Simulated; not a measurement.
# Computing U for Mn in MnPd

Wanted: U for Mn in MnPd without fitting to experiment, with its cost and its spread between recipes.

Calculated with an electronic-structure code; functionals named at each step; plane waves, collinear spin, no spin–orbit coupling.

Most raw output is cut from this account.

## (1) The starting structure

The structure is tetragonal, space group P4/mmm (No. 123). The conventional cell has a = 2.877 Å, b = 2.877 Å, c = 3.585 Å, α = 90.00°, β = 90.00°, γ = 90.00°. Nearest to Mn lie 8 Pd at 2.71 Å and 4 Mn at 2.88 Å. Nearest to Pd lie 8 Mn at 2.71 Å and 4 Pd at 2.88 Å. Farther neighbours are not listed.

## (2) Choosing the state

The response depends on the magnetic state, so a state is chosen first.

3 starts were run under PBE; the lowest per atom is taken, and its run is shown. Energies are taken at zero occupation width.

Input file input.yaml:

```yaml
crystal:
  lattice:
    - [5.754, 0.0, 0.0]
    - [2.877, 2.877, 0.0]
    - [0.0, 0.0, 3.585]
  atoms:
    - { symbol: Mn, position: [0.0, 0.0, 0.0], spin: 3.5 }
    - { symbol: Mn, position: [0.5, 0.0, 0.0], spin: -3.5 }
    - { symbol: Pd, position: [0.0, 0.5, 0.5] }
    - { symbol: Pd, position: [0.5, 0.5, 0.5] }
magnetization:
  spin_polarized: true
kpoints:
  mp_grid: { grid: [13, 13, 11] }
hamiltonian:
  xc: pbe
scf:
  occupations: { method: fermi_dirac, width: 0.09 }
output:
  eigenvalues: true
  write_density: true
  write_potential: true
  elf: true
  volumetric_format: npy
```

The run is started by

```bash
$ dft run input.yaml --threads 4 --pin off --max-ram 8192MiB --backend cpu --events-out ev --progress --plain --runs-dir out
```

Run time: 23 s. Hardware: 4 threads of Arm Neoverse N1, shared host; peak memory 0.83 GiB; 86 s of CPU time.

```
                       start  atoms        final state  energy (meV an atom)
                  parallel +      2      ferromagnetic                 137.5
compensated q=(1/2,1/2,0) +−      4  antiferromagnetic                   0.0
  compensated q=(0,0,1/2) +−      4  antiferromagnetic                 148.4
```

Spin moment in the sphere by atom:

```
atom  spin moment in the sphere (μB)
 Mn1                            3.84
 Mn2                           -3.84
 Pd3                            0.00
 Pd4                            0.00
```

Spin density of the compensated q=(1/2,1/2,0) +− start:

Spin density in the bc plane at fractional x = 0.000, with atoms of Mn and Pd within 0.2 Å of it.

Values in e/Å³, 12 rows by 14 columns, each cell a mean:
```
4.8 2.8 0.7 0.2 0.1 0.0 0.0 0.0 0.0 0.0 0.1 0.3 1.3 3.4
1.7 1.0 0.3 0.1 0.0 0.0 0.0 0.0 0.0 0.0 0.1 0.2 0.5 1.2
0.3 0.2 0.1 0.0 0.0 0.0 0.0 0.0 0.0 0.0 0.0 0.1 0.1 0.2
0.1 0.1 0.0 0.0 0.0 0.0 0.0 0.0 0.0 0.0 0.0 0.0 0.1 0.1
0.0 0.0 0.0 0.0 0.0 0.0 0.0 0.0 0.0 0.0 0.0 0.0 0.0 0.0
0.0 0.0 0.0 0.0 0.0 0.1 0.1 0.0 0.1 0.0 0.0 0.0 0.0 0.0
0.0 0.0 0.0 0.0 0.0 0.0 0.0 0.0 0.0 0.0 0.0 0.0 0.0 0.0
0.0 0.0 0.0 0.0 0.0 0.0 0.0 0.0 0.0 0.0 0.0 0.0 0.0 0.0
0.2 0.2 0.1 0.0 0.0 0.0 0.0 0.0 0.0 0.0 0.0 0.0 0.1 0.2
0.9 0.6 0.2 0.1 0.0 0.0 0.0 0.0 0.0 0.0 0.0 0.1 0.3 0.7
3.9 2.2 0.6 0.2 0.0 0.0 0.0 0.0 0.0 0.0 0.1 0.2 1.0 2.7
6.8 3.9 0.9 0.2 0.1 0.0 0.0 0.0 0.0 0.0 0.1 0.3 1.7 4.8
```
Columns run along b (4.1 Å), rows up along c (3.6 Å). Atoms in or near the plane, at fractional coordinates: Mn at (0.00, 0.00), Pd at (0.50, 0.50).

## (3) PBE

A run without U, to see what the plain functional makes of this start.

Input file input.yaml:

```yaml
crystal:
  lattice:
    - [5.754, 0.0, 0.0]
    - [2.877, 2.877, 0.0]
    - [0.0, 0.0, 3.585]
  atoms:
    - { symbol: Mn, position: [0.0, 0.0, 0.0], spin: 4.2 }
    - { symbol: Mn, position: [0.5, 0.0, 0.0], spin: -4.2 }
    - { symbol: Pd, position: [0.0, 0.5, 0.5] }
    - { symbol: Pd, position: [0.5, 0.5, 0.5] }
magnetization:
  spin_polarized: true
kpoints:
  mp_grid: { grid: [14, 14, 11] }
hamiltonian:
  xc: pbe
scf:
  occupations: { method: fermi_dirac, width: 0.1 }
output:
  eigenvalues: true
```

The job ended after 26 s (4 threads; peak memory 0.95 GiB).

Numbers from this step:

* magnetization: 0 μB
* final state: antiferromagnetic
* largest moment: 3.833 μB

## (4) PBE, one cell

The cheapest recipe shifts the site in the one cell.

Edit input.yaml of step 3 so:

```diff
@@ -13,5 +13,8 @@
 kpoints:
-  mp_grid: { grid: [14, 14, 11] }
+  mp_grid: { grid: [10, 10, 8] }
 hamiltonian:
   xc: pbe
+  hubbard:
+    sites: [{ species: Mn, l: d, u_eff: linear-response }]
+    projectors: ortho-atomic
 scf:
```

Run time: 58 s. Hardware: 4 threads; peak memory 0.85 GiB; 3.8 min of CPU time.

The response of each shell:

```
site  electrons  χ₀ (1/eV)  χ (1/eV)  U (eV)
 Mn1      5.628    -0.4681   -0.1706    3.68
 Mn2      5.628    -0.4681   -0.1706    3.68
```

For Mn1 the on-site elements alone give 1/χ₀ − 1/χ = 3.73 eV, the inverses of the full matrices 3.53 eV, and the program reports 3.68 eV, after an interpolation towards a dense mesh that it makes on unshifted meshes and on single cells of several shells. The state, moments and gap printed next belong to the closing SCF at this U.

Read from the output:

```yaml
magnetization: 0 μB
final_state: antiferromagnetic
largest_moment: 4.323 μB
```

U on Mn is 3.68 eV. All images of the site are shifted together here, so the value is not converged.

## (5) PBE, q-mesh 2×2×2

A mesh of wavevectors stands for a supercell in which the shifted site is farther from its images.

Edit input.yaml of step 4 so:

```diff
@@ -19,2 +19,3 @@
     projectors: ortho-atomic
+    lr: { qmesh: [2, 2, 2] }
 scf:
```

Run time: 8.5 min. Hardware: 4 threads; peak memory 1.8 GiB; 33 min of CPU time.

Bare and screened response, and U:

```
site  electrons  χ₀ (1/eV)  χ (1/eV)  U (eV)
 Mn1      5.628    -0.5702   -0.1843    3.66
 Mn2      5.628    -0.5702   -0.1843    3.66
```

For Mn1 the on-site elements alone give 1/χ₀ − 1/χ = 3.67 eV, the inverses of the full matrices 3.65 eV, and the program reports 3.66 eV, after an interpolation towards a dense mesh that it makes on unshifted meshes and on single cells of several shells. The state, moments and gap printed next belong to the closing SCF at this U.

This step gave:

| Item | Value |
| --- | --- |
| magnetization | 0 μB |
| final state | antiferromagnetic |
| largest moment | 4.322 μB |

U on Mn is 3.66 eV here against 3.68 eV (-0.4 %) in the run that differs in the way the response is sampled alone (PBE, one cell), at 8.9 times its CPU time.

## (6) PBE, one cell, from U = 15 eV

This input is changed on purpose, to see how the response run answers a poor choice.

input.yaml, the sections that differ from step 5:

```yaml
kpoints:
  mp_grid: { grid: [13, 13, 11] }
hamiltonian:
  xc: pbe
  hubbard:
    sites: [{ species: Mn, l: d, u_eff: linear-response, starting_u: 15.0 }]
    projectors: ortho-atomic
scf:
  occupations: { method: fermi_dirac, width: 0.1 }
  max_iter: 100
# crystal, magnetization, output: as in step 5
```

Elapsed: 72 s, on 4 threads; peak memory 1.1 GiB.

The SCF loop closed, but a setting was changed on purpose, so the numbers serve as a test and not as the result.

The fault put into the input: a starting U far too large.

It printed U = 2.44 eV for Mn.

## (7) PBE, shifted q-mesh 2×2×2

A mesh of wavevectors stands for a supercell in which the shifted site is farther from its images; shifted off q = 0, it leaves out the wavevector at which all images move together.

input.yaml, the sections that differ from step 6:

```yaml
kpoints:
  mp_grid: { grid: [12, 12, 8] }
hamiltonian:
  xc: pbe
  hubbard:
    sites: [{ species: Mn, l: d, u_eff: linear-response }]
    projectors: ortho-atomic
    lr: { qmesh: [2, 2, 2], qmesh_shift: [0.5, 0.5, 0.5] }
scf:
  occupations: { method: fermi_dirac, width: 0.1 }
# crystal, magnetization, output: as in step 6
```

Run time: 16 min. Hardware: 4 threads; peak memory 4.9 GiB; 62 min of CPU time.

Bare and screened response, and U:

```
site  electrons  χ₀ (1/eV)  χ (1/eV)  U (eV)
 Mn1      5.628    -0.5875   -0.1861    3.68
 Mn2      5.628    -0.5875   -0.1861    3.68
```

For Mn1 the on-site elements alone give 1/χ₀ − 1/χ = 3.67 eV, the inverses of the full matrices 3.68 eV, and the program reports 3.68 eV. The state, moments and gap printed next belong to the closing SCF at this U.

Numbers from this step:

| Quantity | Value |
| --- | --- |
| magnetization | 0 μB |
| final state | antiferromagnetic |
| largest moment | 4.324 μB |

U on Mn is 3.68 eV here against 3.66 eV (+0.4 %) in the run that differs in the way the response is sampled and in its k-mesh (PBE, q-mesh 2×2×2), at 1.9 times its CPU time. Only one of the two values carries the program's interpolation, which is part of the difference.

## (8) PBE, one cell, self-consistent

The one-shot value comes from a state without U, which may be far from the corrected one. Cycling feeds each U back until it stands.

input.yaml, the sections that differ from step 7:

```yaml
kpoints:
  mp_grid: { grid: [10, 10, 8] }
hamiltonian:
  xc: pbe
  hubbard:
    sites: [{ species: Mn, l: d, u_eff: self-consistent }]
    projectors: ortho-atomic
    lr: { max_cycles: 12 }
# crystal, magnetization, scf, output: as in step 7
```

Wall time 3.7 min (4 threads); peak memory 0.85 GiB; 14 min of CPU time.

U by cycle:

```
cycle  U put in (eV)  largest change (eV)
    1              0                  3.7
    2           3.68                 0.43
    3           3.25                0.074
    4           3.33                0.013
    5           3.31               0.0022
```

Bare and screened response, and U:

```
site  electrons  χ₀ (1/eV)  χ (1/eV)  U (eV)
 Mn1      5.420    -0.1970   -0.1191    3.31
 Mn2      5.420    -0.1970   -0.1191    3.31
```

For Mn1 the on-site elements alone give 1/χ₀ − 1/χ = 3.32 eV, the inverses of the full matrices 3.29 eV, and the program reports 3.31 eV, after an interpolation towards a dense mesh that it makes on unshifted meshes and on single cells of several shells. The state, moments and gap printed next belong to the closing SCF at this U.

This step gave:

```yaml
magnetization: 0 μB
final_state: antiferromagnetic
largest_moment: 4.293 μB
```

U on Mn is 3.31 eV here against 3.68 eV (-10 %) in the run that differs in self-consistency alone (PBE, one cell), at 3.7 times its CPU time. Both come from one cell, whose images are shifted too.

## (9) PBE, q-mesh 2×2×2, atomic projectors

The orbitals on which electrons are counted define U, so another set of projectors gives another number.

Edit input.yaml of step 8 so:

```diff
@@ -17,5 +17,5 @@
   hubbard:
-    sites: [{ species: Mn, l: d, u_eff: self-consistent }]
-    projectors: ortho-atomic
-    lr: { max_cycles: 12 }
+    sites: [{ species: Mn, l: d, u_eff: linear-response }]
+    projectors: atomic
+    lr: { qmesh: [2, 2, 2] }
 scf:
```

Wall time 8.8 min (4 threads); peak memory 1.8 GiB.

Site by site:

```
site  electrons  χ₀ (1/eV)  χ (1/eV)  U (eV)
 Mn1      5.850    -0.5877   -0.2072    3.12
 Mn2      5.850    -0.5877   -0.2072    3.12
```

For Mn1 the on-site elements alone give 1/χ₀ − 1/χ = 3.12 eV, the inverses of the full matrices 3.11 eV, and the program reports 3.12 eV, after an interpolation towards a dense mesh that it makes on unshifted meshes and on single cells of several shells. The state, moments and gap printed next belong to the closing SCF at this U.

This step gave:

| Property | Result |
| --- | --- |
| magnetization | 0 μB |
| final state | antiferromagnetic |
| largest moment | 4.266 μB |

U on Mn is 3.12 eV here against 3.66 eV (-15 %) in the run that differs in the projectors alone (PBE, q-mesh 2×2×2), at 1.0 times its CPU time.

## (10) PBE, q-mesh 2×2×2, cutoff 300 eV, double counting around the mean field

A mesh of wavevectors stands for a supercell in which the shifted site is farther from its images. Changed on purpose: cutoff 300 eV, double counting around the mean field.

Edit input.yaml of step 9 so:

```diff
@@ -18,3 +18,4 @@
     sites: [{ species: Mn, l: d, u_eff: linear-response }]
-    projectors: atomic
+    double_counting: amf
+    projectors: ortho-atomic
     lr: { qmesh: [2, 2, 2] }
@@ -24 +25,3 @@
   eigenvalues: true
+basis:
+  ecutwfc: 300.0
```

Run time: 0.04 s. Hardware: 4 threads; peak memory 0.031 GiB.

The input was rejected at the start.

The program's message: “Error: hamiltonian.hubbard.sites[].u_eff / hamiltonian.hubbard.v[].v: linear-response|self-consistent with hamiltonian.hubbard.double_counting: amf — the linear-response U (Cococcioni & de Gironcoli 2 …”

## (11) PBE, q-mesh 2×4×3

input.yaml, the sections that differ from step 10:

```yaml
kpoints:
  mp_grid: { grid: [12, 12, 9] }
hamiltonian:
  xc: pbe
  hubbard:
    sites: [{ species: Mn, l: d, u_eff: linear-response }]
    projectors: ortho-atomic
    lr: { qmesh: [2, 4, 3] }
# crystal, magnetization, scf, output: as in step 10
# basis: removed
```

Run time: 29 min. Hardware: 4 threads; peak memory 5.1 GiB.

Bare and screened response, and U:

```
site  electrons  χ₀ (1/eV)  χ (1/eV)  U (eV)
 Mn1      5.627    -0.5795   -0.1853    3.67
 Mn2      5.627    -0.5795   -0.1853    3.67
```

For Mn1 the on-site elements alone give 1/χ₀ − 1/χ = 3.67 eV, the inverses of the full matrices 3.67 eV, and the program reports 3.67 eV. The state, moments and gap printed next belong to the closing SCF at this U.

Numbers from this step:

- magnetization: 0 μB
- final state: antiferromagnetic
- largest moment: 4.325 μB

U on Mn is 3.67 eV here against 3.68 eV (-0.2 %) in the run that differs in the way the response is sampled and in its k-mesh (PBE, shifted q-mesh 2×2×2), at 1.8 times its CPU time. Only one of the two values carries the program's interpolation, which is part of the difference.

## (12) PBE, supercell ×2

An explicit supercell repeats the cell in place of a mesh of wavevectors.

Edit input.yaml of step 11 so:

```diff
@@ -13,3 +13,3 @@
 kpoints:
-  mp_grid: { grid: [12, 12, 9] }
+  mp_grid: { grid: [10, 10, 8] }
 hamiltonian:
@@ -19,3 +19,3 @@
     projectors: ortho-atomic
-    lr: { qmesh: [2, 4, 3] }
+    lr_supercell: 2
 scf:
```

The job ended after 20 min (4 threads; peak memory 7.1 GiB).

The run was stopped unfinished when the time set aside for it ran out, so what it printed is not taken as a result.

## (13) Side by side

```
                                 run    k-mesh  state of the response  U(Mn) (eV)  largest moment at that U (μB)  CPU time
                                 PBE  14×14×11                      -           0                           3.83      97 s
                       PBE, one cell   10×10×8           chosen order        3.68                           4.32   3.8 min
                   PBE, q-mesh 2×2×2   10×10×8           chosen order        3.66                           4.32    33 min
           PBE, shifted q-mesh 2×2×2   12×12×8           chosen order        3.68                           4.32    62 min
      PBE, one cell, self-consistent   10×10×8           chosen order        3.31                           4.29    14 min
PBE, q-mesh 2×2×2, atomic projectors   10×10×8           chosen order        3.12                           4.27    34 min
                   PBE, q-mesh 2×4×3   12×12×9           chosen order        3.67                           4.33     1.9 h
```

## (14) Summary of results

```yaml
u_mn_one_shot_value_on_the_finest_mesh: 3.67 eV
u_mn_self_consistent_one_cell: 3.31 eV
range_of_u_mn_over_these_recipes: 3.12 to 3.68 eV
```

Linear response puts U for Mn in MnPd at 3.7 eV (PBE, q-mesh 2×4×3), and the recipes tried spread from 3.1 to 3.7 eV. The cheapest one-shot value (PBE, one cell) is 3.68 eV and that on the finest mesh (PBE, q-mesh 2×4×3) 3.67 eV, +0.1 % apart, at 30 times the CPU time. Iterating U to self-consistency took 5 cycles and ends at 3.31 eV, against 3.68 eV in one shot on the same sampling. The magnetic states on which the responses were measured: chosen order; 3 starts finished among the 3 run to choose the order.

1 further run of the session is left out of this account and of its counts and ranges: runs hit by known faults of a program or its files, repeats, responses too ill-conditioned to give a U, cells squeezed past sense, harmless faults, or fits whose shells could not be counted again from the structure.

[Logs and program files are shortened in this print: banners, set-up blocks, solver, clock and traceback lines can be left out without a mark of their own.]

[Logs are printed without paths, hosts, clocks, repeated set-up lines and the standing remarks that a program may print on its own settings, such as how far it seeks lower states.]

[Hosts, paths, dates, database ids (printed as entryN), source tags and the programs' standing remarks are cut or masked in the printed files.]

[Where a cell is said to come from a database of computed structures, the database is the Materials Project.]
